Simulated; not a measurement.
## Angle-resolved view of monolayer GeSe, strain +1 %

Wanted: the bands by layer, the work function or ionisation potential, and valence spectra of monolayer GeSe, strain +1 %.

Program: an electronic-structure code. Level of theory: DFT, PBEsol, plane-wave PAW, scalar-relativistic; PAW set soft_1. Results are calculated unless marked as measured.

## 1. Set-up

The cell holds 4 atoms: 2 Ge and 2 Se. Its edges and angles: a = 3.858 Å, b = 4.424 Å, c = 17.784 Å, α = 90.0°, β = 90.0°, γ = 90.0°. It derives from GeSe. How the cell was made: sheets cut from a layered crystal; 1 sheet; biaxial strain (%): 1. Regions: L1, 2 atoms (1 Se and 1 Ge); L2, 2 atoms (1 Ge and 1 Se). Vacuum lies along c.

## 2. Relaxation

The cut or typed positions aren't at rest, and spectra shift with geometry, so the relaxation comes first. A dispersion term is on.

The input, input.yaml:

```yaml
crystal:
  lattice:
    - [3.8582, 0.0, 0.0]
    - [0.0, 4.4238, 0.0]
    - [0.0, 0.0, 17.78382]
  atoms:
    - { symbol: Ge, position: [0.25, 0.394, 0.578268336] }
    - { symbol: Se, position: [0.75, 0.003, 0.561886591] }
    - { symbol: Se, position: [0.25, 0.503, 0.438113409] }
    - { symbol: Ge, position: [0.75, 0.894, 0.421731664] }
kpoints:
  mp_grid: { grid: [6, 6, 1] }
scf:
  occupations: { method: fermi_dirac, width: 0.02 }
  n_extra_bands: 8
hamiltonian:
  xc: pbesol
  pseudopotentials: { kind: paw, paw: { folder: soft_1 }, xc_functional: pbe }
  dispersion: d3bj
output:
  forces: true
  write_potential: true
  volumetric_format: []
relax:
  f_tol: 0.03
  max_steps: 45
```

On the command line:

```console
dft run input.yaml --threads 4 --pin off --max-ram 11264MiB --backend cpu --events-out ev --progress --plain --runs-dir out
```

Numbers of over 12 decimals in the logs are rounded to 6 here.

Output:

```text
scf.n_extra_bands = 8 over 30 filled bands (N_el = 60.0): the run solves 38 bands
Engine: dft, x86_64-unknown-linux-gnu
Pseudopotentials: kind: paw
Pseudopotential: Ge, paw, valence charge 14, recommended cutoff 420 eV (normal), soft_1/Ge.paw
Pseudopotential: Se, paw, valence charge 16, recommended cutoff 420 eV (normal), soft_1/Se.paw
Functional definition: PBEsol
  exchange = pbesol_x
  correlation = pbesol_c
Crystal: 4 atoms, lattice volume = 303.533 Å³
Basis set: ecut = 420 eV, 5933 PW (Γ), exchange–correlation on 54×60×240 points (8 copies of the dense FFT grid, shifted against one another)
Bands: 38, of which v1, the nominal top of the filled ones, is band 30 counted from 1 (29 counted from 0)
Symmetry: 4 space group operations
Space group: Pmn21 (ITA 31), of the structure as read, at distance tolerance 6.7e-5 Å
k-points: 16 of 36 (time reversal used)
Non-local potential: Ge, projectors of the file, l = 0: 2, l = 1: 2, l = 2: 3, l = 3: 1
Non-local potential: Se, projectors of the file, l = 0: 2, l = 1: 2, l = 2: 3, l = 3: 1
PAW form: soft (Blöchl's): semilocal exchange-correlation on the pseudo side does not see the compensation charge
PAW frozen core: Ge, regenerated for the run's functional, and the local potential with it (the file was generated under x = pbe(κ = 0.804, μ = 0.219515), c = pbe(β = 0.066725))
PAW frozen core: Se, regenerated for the run's functional, and the local potential with it (the file was generated under x = pbe(κ = 0.804, μ = 0.219515), c = pbe(β = 0.066725))
PAW one-centre angular grid: Ge, 590 points (default); XC on 64 Gauss nodes
PAW one-centre angular grid: Se, 590 points (default); XC on 64 Gauss nodes
Initial density: superposition of atomic densities (neutral atoms: chi_scale 0, normalization atom)
Initial wavefunctions: pseudopotential atomic-orbital guess
Functional: x = pbesol(κ = 0.804, μ = 0.123457), c = pbesol(β = 0.046)
iter 1 solved again at ethr=1.73e-3 eV; its pass at ethr=3.10e-3 eV (dr2=1.04e0 eV) is discarded
SCF iter   1: F=—  HF=-19356.975374 eV  |F-HF|=—  |Δ(HF+E_count)|=         —  Δρ=1.49e-2  dr2=1.05e0  ethr=1.73e-3  ⟨swp⟩=1.3  Hψ=3429  notcnv=0
preconditioner: auto → Resta (q_TF=auto, 2.082 Å⁻¹)  ε∞=1.9  [insulator: Δε(μ)=1.590 eV  Ē_g=9.809 eV  σ=0.020 eV  W_gap=1.00  n_scr=42 (ndim 8)  ℏωp=9.5 eV  f_vac=0.635  D(μ)=0.00/eV (n_scr^D=0)  ε∞_Penn≈1.9  vacuum switching on, ρ_ref=7.0e-3 e/Å³]
SCF iter   2: F=—  HF=-19356.723817 eV  |F-HF|=—  |Δ(HF+E_count)|=   2.52e-1  Δρ=7.20e-3  dr2=1.22e-1  ethr=1.73e-3  ⟨swp⟩=3.1  Hψ=946  notcnv=0
SCF iter   3: F=—  HF=-19356.706389 eV  |F-HF|=—  |Δ(HF+E_count)|=   1.74e-2  Δρ=3.26e-3  dr2=2.91e-2  ethr=2.03e-4  ⟨swp⟩=3.0  Hψ=1301  notcnv=0  defer=43
SCF iter   4: F=—  HF=-19356.705632 eV  |F-HF|=—  |Δ(HF+E_count)|=   7.56e-4  Δρ=4.99e-4  dr2=7.00e-4  ethr=4.85e-5  ⟨swp⟩=2.3  Hψ=751  notcnv=0  defer=43
SCF iter   5: F=—  HF=-19356.706061 eV  |F-HF|=—  |Δ(HF+E_count)|=   4.29e-4  Δρ=1.45e-4  dr2=5.90e-5  ethr=1.17e-6  ⟨swp⟩=2.0  Hψ=1117  notcnv=0  defer=43
SCF iter   6: F=-19356.706147 eV  HF=-19356.706150 eV  |F-HF|=3.12e-6  |Δ(HF+E_count)|=   8.84e-5  Δρ=3.43e-5  dr2=4.52e-6  ethr=3.75e-8  ⟨swp⟩=11.0  Hψ=5169  notcnv=0
SCF 1 converged in 6 iterations: F = -19356.706147 eV  dr2 = 4.52e-6
  greatest PAW one-centre occupation: 1.000 electrons in one spin orbital (limit 2), on the Se atom at site 2 (counted from 0), in its partial waves of l = 2
relax step   1: F+E_penalty+E_count = -19356.70614653 eV  Δ(F+E_penalty+E_count) = +0.000e0 eV  max|allowed force component| = 3.418e-1 eV/Å  Δτ_max = 0.0000 Å  (6 SCF iters, dr2 threshold 2.25e-5 eV, accepted)
Initial density: handed on by an earlier stage of this run
Initial wavefunctions: those handed on with the density
iter 1 solved again at ethr=5.54e-5 eV; its pass at ethr=3.10e-3 eV (dr2=3.32e-2 eV) is discarded
SCF iter   1: F=—  HF=-19356.768237 eV  |F-HF|=—  |Δ(HF+E_count)|=         —  Δρ=4.37e-3  dr2=3.19e-2  ethr=5.54e-5  ⟨swp⟩=1.9  Hψ=2408  notcnv=0  defer=50
preconditioner: auto → Resta (q_TF=auto, 2.082 Å⁻¹)  ε∞=2.0  [insulator: Δε(μ)=1.414 eV  Ē_g=9.599 eV  σ=0.020 eV  W_gap=1.00  n_scr=42 (ndim 8)  ℏωp=9.5 eV  f_vac=0.655  D(μ)=0.00/eV (n_scr^D=0)  ε∞_Penn≈2.0  vacuum switching on, ρ_ref=6.7e-3 e/Å³]
SCF iter   2: F=—  HF=-19356.763402 eV  |F-HF|=—  |Δ(HF+E_count)|=   4.84e-3  Δρ=2.25e-3  dr2=6.67e-3  ethr=5.32e-5  ⟨swp⟩=2.1  Hψ=740  notcnv=0  defer=50
SCF iter   3: F=—  HF=-19356.763096 eV  |F-HF|=—  |Δ(HF+E_count)|=   3.06e-4  Δρ=4.31e-4  dr2=7.16e-4  ethr=1.11e-5  ⟨swp⟩=2.4  Hψ=767  notcnv=0  defer=50
SCF iter   4: F=—  HF=-19356.762940 eV  |F-HF|=—  |Δ(HF+E_count)|=   1.56e-4  Δρ=1.05e-4  dr2=2.39e-5  ethr=1.19e-6  ⟨swp⟩=2.4  Hψ=905  notcnv=0  defer=50
SCF iter   5: F=-19356.762942 eV  HF=-19356.762943 eV  |F-HF|=1.45e-6  |Δ(HF+E_count)|=   3.31e-6  Δρ=3.25e-5  dr2=3.10e-6  ethr=1.22e-8  ⟨swp⟩=11.0  Hψ=5032  notcnv=0
SCF 2 converged in 5 iterations: F = -19356.762942 eV  dr2 = 3.10e-6
relax step   2: F+E_penalty+E_count = -19356.76294167 eV  Δ(F+E_penalty+E_count) = -5.680e-2 eV  max|allowed force component| = 1.127e-1 eV/Å  Δτ_max = 0.1254 Å  (5 SCF iters, dr2 threshold 7.30e-6 eV, accepted)
SCF iter   1: F=—  HF=-19356.773975 eV  |F-HF|=—  |Δ(HF+E_count)|=         —  Δρ=2.79e-3  dr2=1.28e-2  ethr=2.66e-4  ⟨swp⟩=4.2  Hψ=1509  notcnv=0  defer=43
preconditioner: auto → Resta (q_TF=auto, 2.082 Å⁻¹)  ε∞=2.0  [insulator: Δε(μ)=1.330 eV  Ē_g=9.571 eV  σ=0.020 eV  W_gap=1.00  n_scr=42 (ndim 8)  ℏωp=9.5 eV  f_vac=0.655  D(μ)=0.00/eV (n_scr^D=0)  ε∞_Penn≈2.0  vacuum switching on, ρ_ref=6.6e-3 e/Å³]
SCF iter   2: F=—  HF=-19356.772260 eV  |F-HF|=—  |Δ(HF+E_count)|=   1.71e-3  Δρ=1.44e-3  dr2=3.11e-3  ethr=2.13e-5  ⟨swp⟩=2.0  Hψ=901  notcnv=0  defer=43
SCF iter   3: F=—  HF=-19356.772145 eV  |F-HF|=—  |Δ(HF+E_count)|=   1.15e-4  Δρ=2.73e-4  dr2=5.39e-4  ethr=5.18e-6  ⟨swp⟩=2.0  Hψ=754  notcnv=0  defer=43
SCF iter   4: F=—  HF=-19356.772027 eV  |F-HF|=—  |Δ(HF+E_count)|=   1.18e-4  Δρ=7.97e-5  dr2=1.26e-5  ethr=8.98e-7  ⟨swp⟩=2.0  Hψ=681  notcnv=0  defer=43
SCF iter   5: F=—  HF=-19356.772004 eV  |F-HF|=—  |Δ(HF+E_count)|=   2.33e-5  Δρ=2.17e-5  dr2=2.08e-6  ethr=2.11e-8  ⟨swp⟩=2.0  Hψ=981  notcnv=0  defer=43
SCF iter   6: F=—  HF=-19356.772003 eV  |F-HF|=—  |Δ(HF+E_count)|=   7.96e-7  Δρ=7.52e-6  dr2=3.21e-7  ethr=3.46e-9  ⟨swp⟩=2.0  Hψ=1045  notcnv=0  defer=43
SCF iter   7: F=-19356.772003 eV  HF=-19356.772003 eV  |F-HF|=1.33e-8  |Δ(HF+E_count)|=   2.09e-8  Δρ=1.87e-6  dr2=1.20e-8  ethr=1.67e-10  ⟨swp⟩=9.8  Hψ=3676  notcnv=0
SCF 3 converged in 7 iterations: F = -19356.772003 eV  dr2 = 1.20e-8
relax step   3: F+E_penalty+E_count = -19356.77200321 eV  Δ(F+E_penalty+E_count) = -9.062e-3 eV  max|allowed force component| = 5.469e-2 eV/Å  Δτ_max = 0.0813 Å  (7 SCF iters, accepted)
SCF iter   1: F=—  HF=-19356.773900 eV  |F-HF|=—  |Δ(HF+E_count)|=         —  Δρ=9.41e-4  dr2=1.47e-3  ethr=2.12e-5  ⟨swp⟩=4.8  Hψ=1456  notcnv=0  defer=48
preconditioner: auto → Resta (q_TF=auto, 2.082 Å⁻¹)  ε∞=2.0  [insulator: Δε(μ)=1.331 eV  Ē_g=9.563 eV  σ=0.020 eV  W_gap=1.00  n_scr=42 (ndim 8)  ℏωp=9.5 eV  f_vac=0.654  D(μ)=0.00/eV (n_scr^D=0)  ε∞_Penn≈2.0  vacuum switching on, ρ_ref=6.6e-3 e/Å³]
SCF iter   2: F=—  HF=-19356.773667 eV  |F-HF|=—  |Δ(HF+E_count)|=   2.34e-4  Δρ=4.86e-4  dr2=3.26e-4  ethr=2.45e-6  ⟨swp⟩=1.6  Hψ=779  notcnv=0  defer=48
SCF iter   3: F=—  HF=-19356.773646 eV  |F-HF|=—  |Δ(HF+E_count)|=   2.09e-5  Δρ=9.32e-5  dr2=3.47e-5  ethr=5.44e-7  ⟨swp⟩=2.9  Hψ=1015  notcnv=0  defer=48
SCF iter   4: F=—  HF=-19356.773599 eV  |F-HF|=—  |Δ(HF+E_count)|=   4.66e-5  Δρ=2.46e-5  dr2=1.16e-6  ethr=5.78e-8  ⟨swp⟩=2.0  Hψ=1040  notcnv=0  defer=48
SCF iter   5: F=—  HF=-19356.773599 eV  |F-HF|=—  |Δ(HF+E_count)|=   2.36e-7  Δρ=6.60e-6  dr2=1.11e-7  ethr=1.94e-9  ⟨swp⟩=2.4  Hψ=1013  notcnv=0  defer=48
SCF iter   6: F=-19356.773600 eV  HF=-19356.773600 eV  |F-HF|=1.26e-8  |Δ(HF+E_count)|=   6.06e-8  Δρ=1.37e-6  dr2=8.02e-9  ethr=1.67e-10  ⟨swp⟩=9.0  Hψ=3622  notcnv=0
SCF 4 converged in 6 iterations: F = -19356.773600 eV  dr2 = 8.02e-9
  greatest PAW one-centre occupation: 1.000 electrons in one spin orbital (limit 2), on the Se atom at site 1 (counted from 0), in its partial waves of l = 2
relax step   4: F+E_penalty+E_count = -19356.77359954 eV  Δ(F+E_penalty+E_count) = -1.596e-3 eV  max|allowed force component| = 7.973e-3 eV/Å  Δτ_max = 0.0258 Å  (6 SCF iters, accepted)
NSCF: frozen V_eff on 16 k-points
the band table was solved once a step of the walk had ended and its energy, with any forces and stress, was formed, with the checks that follow a solve (3273 applications of the Hamiltonian). They found nothing against the state; the energy, forces and stress were not computed again (output.eigenvalues in the input reference)
SCF converged after 6 iterations
Free energy (F): -19356.773600 eV
Harris-Foulkes:  -19356.773600 eV  (|F-HF|=1.26e-8)
Internal energy: -19356.773600 eV  (E = F + TS)
E sigma→0 (E₀):  -19356.773600 eV
Fermi energy:    -0.189792 eV
--- Per-component energies (eV) ---
  E_band       = -1598.585633
  E_kinetic    = 402.509374
  E_local      = -40800.472571  (includes V_loc(G=0)·N_el)
  E_nonlocal   = -276.740753
  E_hartree    = 20162.475532
  E_xc         = -310.818037
  E_vxc        = -309.556410  (∫ρ·V_xc dr)
  E_paw        = -8104.732130  (= ΣΔE_a)
  E_vpaw       = -939.260932  (= ΣTr[D̂ρ^β])
  E_aug_tail   = -0.000732  (compensation charges beyond the density's cutoff)
  E_ewald      = 9567.890522
  E_disp       = -0.737582  (pairwise vdW)
  E_core_change = 3.852779  (= ΣΔE_core)
  E_smearing   = -0.000000  (= −TS)
  E_closure    = 0.000000  (closes the sum)
  Σ components = -19356.773600   (vs F -19356.773600, Δ=0.00e0)
--- Forces (eV/Å), atoms counted from 1 ---
  atom   1  Ge     0.00000000    -0.00500558    -0.00797297
  atom   2  Se    -0.00000000     0.00500315     0.00701386
  atom   3  Se    -0.00000000     0.00500315    -0.00701386
  atom   4  Ge     0.00000000    -0.00500558     0.00797297
  max |Σ_I F_I| component: 4.87e-6 eV/Å
--- Band table (eV; the first three rows and the last of 16) ---
  k-point 0: bands = [... 26 lower, -3.7736, -2.6137, -2.3615, -1.3373, 0.8356, 1.8665, 2.5576, 3.2285, ... 4 higher]
  k-point 1: bands = [... 26 lower, -3.6193, -2.3230, -1.9787, -1.5975, 0.9669, 1.9291, 2.0659, 2.6586, ... 4 higher]
  k-point 2: bands = [... 26 lower, -3.0998, -2.3429, -1.9773, -0.8544, 0.7223, 1.4327, 1.9242, 1.9504, ... 4 higher]
  k-point 15: bands = [... 26 lower, -4.4770, -4.4770, -2.4138, -2.4138, 2.4409, 2.4409, 4.2140, 4.2140, ... 4 higher]
--- Relaxed structure (4 steps of the walk, 4 accepted, 0 SCFs on fresh bases) ---
  F+E_penalty+E_count = -19356.77359954 eV   max|allowed force component| = 7.973e-3 eV/Å
  atoms:
    - { symbol: Ge, position: [0.250000, 0.398017, 0.568595] }
    - { symbol: Se, position: [0.75, -0.00101704, 0.570246] }
    - { symbol: Se, position: [0.250000, 0.498983, 0.429754] }
    - { symbol: Ge, position: [0.75, 0.898017, 0.431405] }
```

Wall time 10 s (4 threads of Intel Xeon Platinum 8375C at 2.90GHz (Ice Lake), shared host); peak memory 0.7 GiB; 38 s of CPU time.

Relaxation path:

| step | energy less that of the first step (eV) | largest force component (eV/Å) |
| --- | --- | --- |
| 1 | 0.0000 | 0.3418 |
| 2 | -0.0568 | 0.1127 |
| 3 | -0.0659 | 0.0547 |
| 4 | -0.0675 | 0.0080 |

The run keeps the 4 symmetry operations that it works with, so distortions that break them were not tested.

The atoms that moved most (Å):

| atom | dx | dy | dz | length |
| --- | --- | --- | --- | --- |
| Ge4 | 0.000 | 0.018 | 0.172 | 0.173 |
| Ge1 | 0.000 | 0.018 | -0.172 | 0.173 |
| Se3 | 0.000 | -0.018 | -0.149 | 0.150 |
| Se2 | 0.000 | -0.018 | 0.149 | 0.150 |

The relaxed structure:

```xyz
4
Lattice="3.8582 0.0000 0.0000 0.0000 4.4238 0.0000 0.0000 0.0000 17.7838" Properties=species:S:1:pos:R:3
Ge    0.9645    1.7607   10.1118
Se    2.8937   -0.0045   10.1412
Se    0.9645    2.2074    7.6427
Ge    2.8937    3.9726    7.6720
```

This step gave:

```
free energy                                                         : -19356.7736 eV
Fermi energy                                                        : -0.1898 eV
symmetry operations                                                 : 4
gap on the k-mesh                                                   : 1.329 eV
ionisation potential, upper face                                    : 4.767 eV
upper vacuum level less the lowest empty level (Kohn–Sham affinity) : 3.438 eV
ionisation potential, lower face                                    : 4.767 eV
```

The relaxation ends 17 meV an atom lower, with a largest force component of 0.0080 eV/Å.

[end of part 1 of 3]

[Logs are printed without paths, hosts, clocks, repeated set-up lines and the standing remarks that a program may print on its own settings, such as how far it seeks lower states.]

[Hosts, paths, dates, database ids (printed as entryN), source tags and the programs' standing remarks are cut or masked in the printed files.]

[Maps of the electrostatic potential energy from the program leave out the sawtooth potential of an applied field or a dipole correction, so their vacuum need not be flat; work functions include it.]
